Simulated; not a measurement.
# SiC (P6_3mc): the host for defect calculations

Aim: the runs on the perfect crystal SiC (P6_3mc) that a defect calculation needs first.

Program: an electronic-structure code. Level of theory: plane-wave PAW DFT, r2SCAN; single point of the host's primitive cell on a dense mesh; PAW set soft_1, in the first sound run; inputs show where later runs differ. Results are calculated unless marked as measured.

### 1. The starting structure

Symmetry: P6_3mc, No. 186, hexagonal system. Conventional cell: a = 3.032 Å, b = 3.032 Å, c = 14.881 Å, α = 90.00°, β = 90.00°, γ = 120.00°. Nearest to Si lie 4 C at 1.86 Å. Si has 4 C at 1.86 to 1.87 Å nearest. Nearest to C lie 4 Si at 1.86 to 1.87 Å. C has 4 Si at 1.86 Å nearest. C has 4 Si at 1.86 Å nearest. Farther neighbours are not listed.

### 2. Primitive cell on a dense mesh

A dense mesh gives the host's converged energy, against which the supercell's sampling is tested.

dense/input.yaml reads:

```yaml
crystal:
  lattice:
    - [3.0324850014, 0.0, 0.0]
    - [-1.5162425007, 2.6262090478, 0.0]
    - [0.0, 0.0, 14.8812464366]
  atoms:
    - { symbol: Si, position: [0.3333333333, 0.6666666667, 0.8329853991] }
    - { symbol: Si, position: [0.6666666667, 0.3333333333, 0.3329853991] }
    - { symbol: Si, position: [0.6666666667, 0.3333333333, 0.666501017] }
    - { symbol: Si, position: [0.3333333333, 0.6666666667, 0.166501017] }
    - { symbol: Si, position: [0.0, 0.0, 0.4997224787] }
    - { symbol: Si, position: [0.0, 0.0, 0.9997224787] }
    - { symbol: C, position: [0.0, 0.0, 0.8743669375] }
    - { symbol: C, position: [0.0, 0.0, 0.3743669375] }
    - { symbol: C, position: [0.3333333333, 0.6666666667, 0.7079966829] }
    - { symbol: C, position: [0.6666666667, 0.3333333333, 0.2079966829] }
    - { symbol: C, position: [0.6666666667, 0.3333333333, 0.5415284848] }
    - { symbol: C, position: [0.3333333333, 0.6666666667, 0.0415284848] }
basis:
  ecutwfc: 500
  xc_grid: 2
hamiltonian:
  xc: r2scan
  pseudopotentials: { kind: paw, paw: { folder: soft_1 } }
kpoints:
  mp_grid: { grid: [10, 10, 2] }
scf:
  occupations: { method: fermi_dirac, width: 0.01 }
  max_iter: 80
```

Command:

```sh
$ dft run input.yaml --threads 4 --pin off --max-ram 15073MiB --backend cpu --events-out ev --progress --plain --runs-dir out
```

Numbers of over 12 decimals in the logs are rounded to 6 here.

Log:

```text
Engine: dft, aarch64-unknown-linux-gnu
Pseudopotentials: kind: paw
Pseudopotential: Si, paw, valence charge 4, recommended cutoff 500 eV (meta_gga), soft_1/Si.paw
Pseudopotential: C, paw, valence charge 4, recommended cutoff 500 eV (meta_gga), soft_1/C.paw
Functional definition: r2SCAN
  parameter k0 = 0.174
  parameter k1 = 0.065
  parameter a1 = 4.9479
  exchange = r2scan_x(k0 = k0, k1 = k1, a1 = a1)
  correlation = r2scan_c
Crystal: 12 atoms, lattice volume = 118.513 Å³
Basis set: ecut = 500 eV, 3043 PW (Γ), exchange–correlation on 48×48×240 points (8 copies of the dense FFT grid, shifted against one another)
Bands: 36, of which v1, the nominal top of the filled ones, is band 24 counted from 1 (23 counted from 0)
Symmetry: 12 space group operations
Space group: P63mc (ITA 186), of the structure as read, at distance tolerance 4.9e-5 Å
k-points: 28 of 200
Non-local potential: Si, projectors of the file, l = 0: 2, l = 1: 2, l = 2: 1
Non-local potential: C, projectors of the file, l = 0: 2, l = 1: 2, l = 2: 1
PAW form: soft (Blöchl's): semilocal exchange-correlation on the pseudo side does not see the compensation charge
PAW frozen core: Si, regenerated for the run's functional (the file was generated under x = pbe(κ = 0.804, μ = 0.219515), c = pbe(β = 0.066725))
PAW frozen core: C, regenerated for the run's functional (the file was generated under x = pbe(κ = 0.804, μ = 0.219515), c = pbe(β = 0.066725))
PAW one-centre angular grid: Si, 302 points (default); XC on 160 Gauss nodes
PAW one-centre angular grid: C, 302 points (default); XC on 219 of its mesh's 2255 points in the sphere
Initial density: superposition of atomic densities (chi_scale 0.1, normalization cell, long waves kept (reshape's long-wave potential 0.00 eV rms))
Initial wavefunctions: pseudopotential atomic-orbital guess
Functional: x = r2scan, c = r2scan; τ floored in thin density (d = 2e-4 eV/Å³)
SCF iter   1: F=—  HF=-5354.918263 eV  |F-HF|=—  |Δ(HF+E_count)|=         —  Δρ=1.42e-1  dr2=2.87e1  dr2_τ=3.44e0  ethr=3.10e-3  ⟨swp⟩=7.2  Hψ=5372  notcnv=0  defer=15
preconditioner: auto → none  [insulator: Δε(μ)=3.889 eV  Ē_g=13.982 eV  σ=0.010 eV  W_gap=1.00  n_scr=10 (ndim 8)  ℏωp=23.6 eV  f_vac=0.000  D(μ)=0.00/eV (n_scr^D=0)  ε∞_Penn≈3.9]
SCF iter   2: F=—  HF=-5347.456591 eV  |F-HF|=—  |Δ(HF+E_count)|=    7.46e0  Δρ=4.39e-2  dr2=1.10e0  dr2_τ=6.23e-1  ethr=3.10e-3  ⟨swp⟩=4.2  Hψ=2760  notcnv=0  defer=189
SCF iter   3: F=—  HF=-5347.736373 eV  |F-HF|=—  |Δ(HF+E_count)|=   2.80e-1  Δρ=2.03e-2  dr2=2.51e-1  dr2_τ=8.69e-3  ethr=2.28e-3  ⟨swp⟩=2.9  Hψ=1710  notcnv=0  defer=88
automatic band count: iteration 3 solves 32 bands in place of 36: the levels show a gap, and the empty bands left out lie too high to hold charge; the band table lists the bands solved (type scf.n_extra_bands for more)
SCF iter   4: F=—  HF=-5347.794847 eV  |F-HF|=—  |Δ(HF+E_count)|=   5.85e-2  Δρ=6.52e-3  dr2=3.93e-2  dr2_τ=8.18e-4  ethr=5.23e-4  ⟨swp⟩=3.6  Hψ=1419  notcnv=0  defer=88
SCF iter   5: F=—  HF=-5347.796383 eV  |F-HF|=—  |Δ(HF+E_count)|=   1.54e-3  Δρ=1.09e-3  dr2=6.10e-4  dr2_τ=3.74e-5  ethr=8.19e-5  ⟨swp⟩=3.4  Hψ=1497  notcnv=0  defer=88
SCF iter   6: F=—  HF=-5347.796863 eV  |F-HF|=—  |Δ(HF+E_count)|=   4.81e-4  Δρ=2.80e-4  dr2=4.28e-5  dr2_τ=1.30e-6  ethr=1.27e-6  ⟨swp⟩=2.1  Hψ=1643  notcnv=0  defer=92
SCF iter   7: F=—  HF=-5347.796864 eV  |F-HF|=—  |Δ(HF+E_count)|=   5.16e-7  Δρ=5.11e-5  dr2=8.11e-6  dr2_τ=1.62e-7  ethr=8.91e-8  ⟨swp⟩=2.3  Hψ=1505  notcnv=0  defer=64
automatic band count: iteration 7 solves 31 bands in place of 32: the levels show a gap, and the empty bands left out lie too high to hold charge; the band table lists the bands solved (type scf.n_extra_bands for more)
SCF iter   8: F=—  HF=-5347.796863 eV  |F-HF|=—  |Δ(HF+E_count)|=   8.87e-7  Δρ=1.93e-5  dr2=5.25e-7  dr2_τ=2.01e-8  ethr=1.69e-8  ⟨swp⟩=2.2  Hψ=1368  notcnv=0  defer=64
SCF iter   9: F=-5347.796863 eV  HF=-5347.796863 eV  |F-HF|=1.55e-8  |Δ(HF+E_count)|=   3.03e-8  Δρ=7.73e-6  dr2=3.47e-8  dr2_τ=3.32e-9  ethr=2.47e-10  ⟨swp⟩=3.1  Hψ=2206  notcnv=0
SCF 1 converged in 9 iterations: F = -5347.796863 eV  dr2 = 3.47e-8
  greatest PAW one-centre occupation: 0.665 electrons in one spin orbital (limit 2), on the C atom at site 7 (counted from 0), in its partial waves of l = 0
SCF converged after 9 iterations
Free energy (F): -5347.796863 eV
Harris-Foulkes:  -5347.796863 eV  (|F-HF|=1.55e-8)
Internal energy: -5347.796863 eV  (E = F + TS)
E sigma→0 (E₀):  -5347.796863 eV
Fermi energy:    11.196869 eV
--- Per-component energies (eV) ---
  E_band       = 175.261175
  E_kinetic    = 818.133601
  E_local      = -554.687485  (includes V_loc(G=0)·N_el)
  E_nonlocal   = 266.898256
  E_hartree    = 191.798130
  E_xc         = -613.989579
  E_vxc        = -714.168774  (∫ρ·V_xc dr)
  E_paw        = -3720.801761  (= ΣΔE_a)
  E_vpaw       = -57.621055  (= ΣTr[D̂ρ^β])
  E_aug_tail   = 0.000084  (compensation charges beyond the density's cutoff)
  E_vtau       = 33.110915  (kinetic-family band-sum trace: ∫τ·v_τ [+ j·A + Jᵃ·Aᵃ] dr)
  E_ewald      = -1734.540866
  E_core_change = -0.607242  (= ΣΔE_core)
  E_smearing   = -0.000000  (= −TS)
  E_closure    = -0.000000  (closes the sum)
  Σ components = -5347.796863   (vs F -5347.796863, Δ=0.00e0)
```

It took 3.7 s on 4 threads of Arm Neoverse V2, shared host; peak memory 0.41 GiB; 14 s of CPU time.

In the SCF lines HF is the Harris–Foulkes energy and dr2 the Hartree energy of the density residual, in eV; the loop may stop once dr2 is under the threshold and the program's other checks hold. Hψ counts applications of the Hamiltonian.

### 3. Self-consistent run

This step: plane-wave PAW DFT, r2SCAN; single point of the defect-free supercell, a test of its k-points; PAW set soft_1.

System of this step: SiC (P6_3mc). The cell holds 108 atoms: 54 Si and 54 C. Cell: a = 9.097 Å, b = 9.097 Å, c = 14.881 Å, α = 90.0°, β = 90.0°, γ = 120.0°.

pristine.sampling/input.yaml reads:

```yaml
crystal:
  lattice:
    - [9.0974550043, 0.0, 0.0]
    - [-4.5487275021, 7.8786271435, 0.0]
    - [0.0, 0.0, 14.8812464366]
  atoms:
    - { symbol: Si, position: [0.1111111111, 0.2222222222, 0.8329853991] }
    - { symbol: Si, position: [0.2222222222, 0.1111111111, 0.3329853991] }
    - { symbol: Si, position: [0.2222222222, 0.1111111111, 0.666501017] }
    - { symbol: Si, position: [0.1111111111, 0.2222222222, 0.166501017] }
    - { symbol: Si, position: [0.0, 0.0, 0.4997224787] }
    - { symbol: Si, position: [0.0, 0.0, 0.9997224787] }
    - { symbol: C, position: [0.0, 0.0, 0.8743669375] }
    - { symbol: C, position: [0.0, 0.0, 0.3743669375] }
    - { symbol: C, position: [0.1111111111, 0.2222222222, 0.7079966829] }
    - { symbol: C, position: [0.2222222222, 0.1111111111, 0.2079966829] }
    - { symbol: C, position: [0.2222222222, 0.1111111111, 0.5415284848] }
    - { symbol: C, position: [0.1111111111, 0.2222222222, 0.0415284848] }
    - { symbol: Si, position: [0.1111111111, 0.5555555556, 0.8329853991] }
    - { symbol: Si, position: [0.2222222222, 0.4444444444, 0.3329853991] }
    - { symbol: Si, position: [0.2222222222, 0.4444444444, 0.666501017] }
    - { symbol: Si, position: [0.1111111111, 0.5555555556, 0.166501017] }
    - { symbol: Si, position: [0.0, 0.3333333333, 0.4997224787] }
    - { symbol: Si, position: [0.0, 0.3333333333, 0.9997224787] }
    - { symbol: C, position: [0.0, 0.3333333333, 0.8743669375] }
    - { symbol: C, position: [0.0, 0.3333333333, 0.3743669375] }
    - { symbol: C, position: [0.1111111111, 0.5555555556, 0.7079966829] }
    - { symbol: C, position: [0.2222222222, 0.4444444444, 0.2079966829] }
    - { symbol: C, position: [0.2222222222, 0.4444444444, 0.5415284848] }
    - { symbol: C, position: [0.1111111111, 0.5555555556, 0.0415284848] }
    - { symbol: Si, position: [0.1111111111, 0.8888888889, 0.8329853991] }
    - { symbol: Si, position: [0.2222222222, 0.7777777778, 0.3329853991] }
    - { symbol: Si, position: [0.2222222222, 0.7777777778, 0.666501017] }
    - { symbol: Si, position: [0.1111111111, 0.8888888889, 0.166501017] }
    - { symbol: Si, position: [0.0, 0.6666666667, 0.4997224787] }
    - { symbol: Si, position: [0.0, 0.6666666667, 0.9997224787] }
[... 72 atom lines left out ...]
    - { symbol: C, position: [0.6666666667, 0.6666666667, 0.8743669375] }
    - { symbol: C, position: [0.6666666667, 0.6666666667, 0.3743669375] }
    - { symbol: C, position: [0.7777777778, 0.8888888889, 0.7079966829] }
    - { symbol: C, position: [0.8888888889, 0.7777777778, 0.2079966829] }
    - { symbol: C, position: [0.8888888889, 0.7777777778, 0.5415284848] }
    - { symbol: C, position: [0.7777777778, 0.8888888889, 0.0415284848] }
basis:
  ecutwfc: 500
  xc_grid: 2
hamiltonian:
  xc: r2scan
  pseudopotentials: { kind: paw, paw: { folder: soft_1 } }
kpoints:
  mp_grid: { grid: [1, 1, 1], shift: [0.25, 0.25, 0.25] }
scf:
  occupations: { method: fermi_dirac, width: 0.01 }
  max_iter: 80
```

Log:

```text
[...]
Crystal: 108 atoms, lattice volume = 1066.620 Å³
Basis set: ecut = 500 eV, 27187 PW (Γ), exchange–correlation on 144×144×240 points (8 copies of the dense FFT grid, shifted against one another)
Bands: 324, of which v1, the nominal top of the filled ones, is band 216 counted from 1 (215 counted from 0)
Symmetry: 18 space group operations
k-points: 1
[...]
SCF iter   1: F=—  HF=-48197.239374 eV  |F-HF|=—  |Δ(HF+E_count)|=         —  Δρ=1.41e-1  dr2=2.54e2  dr2_τ=3.04e1  ethr=3.10e-3  ⟨swp⟩=6.0  Hψ=1495  notcnv=0  defer=60
[...]
SCF iter   8: F=-48134.666848 eV  HF=-48134.666848 eV  |F-HF|=1.46e-8  |Δ(HF+E_count)|=   1.31e-6  Δρ=3.45e-6  dr2=9.91e-8  dr2_τ=4.23e-9  ethr=2.31e-10  ⟨swp⟩=2.0  Hψ=890  notcnv=0
SCF 1 converged in 8 iterations: F = -48134.666848 eV  dr2 = 9.91e-8
[...]
SCF converged after 8 iterations
Free energy (F): -48134.666848 eV
[...]
Internal energy: -48134.666848 eV  (E = F + TS)
E sigma→0 (E₀):  -48134.666848 eV
Fermi energy:    11.268115 eV
[...]
```

It took 20 s on 4 threads; peak memory 2.5 GiB; 77 s of CPU time.

This step gave:

- energy over dense mesh: -0.04162 eV/atom

(Continued in part 2 of 3.)

[Logs are printed without paths, hosts, clocks, repeated set-up lines and the standing remarks that a program may print on its own settings, such as how far it seeks lower states.]

[Hosts, paths, dates, database ids (printed as entryN), source tags and the programs' standing remarks are cut or masked in the printed files.]

[Runs of the host that timed out are not shown.]

[For some hosts the program warned that the k-mesh of the response run may be too coarse for force constants and the static dielectric constant; such warnings are not always shown.]
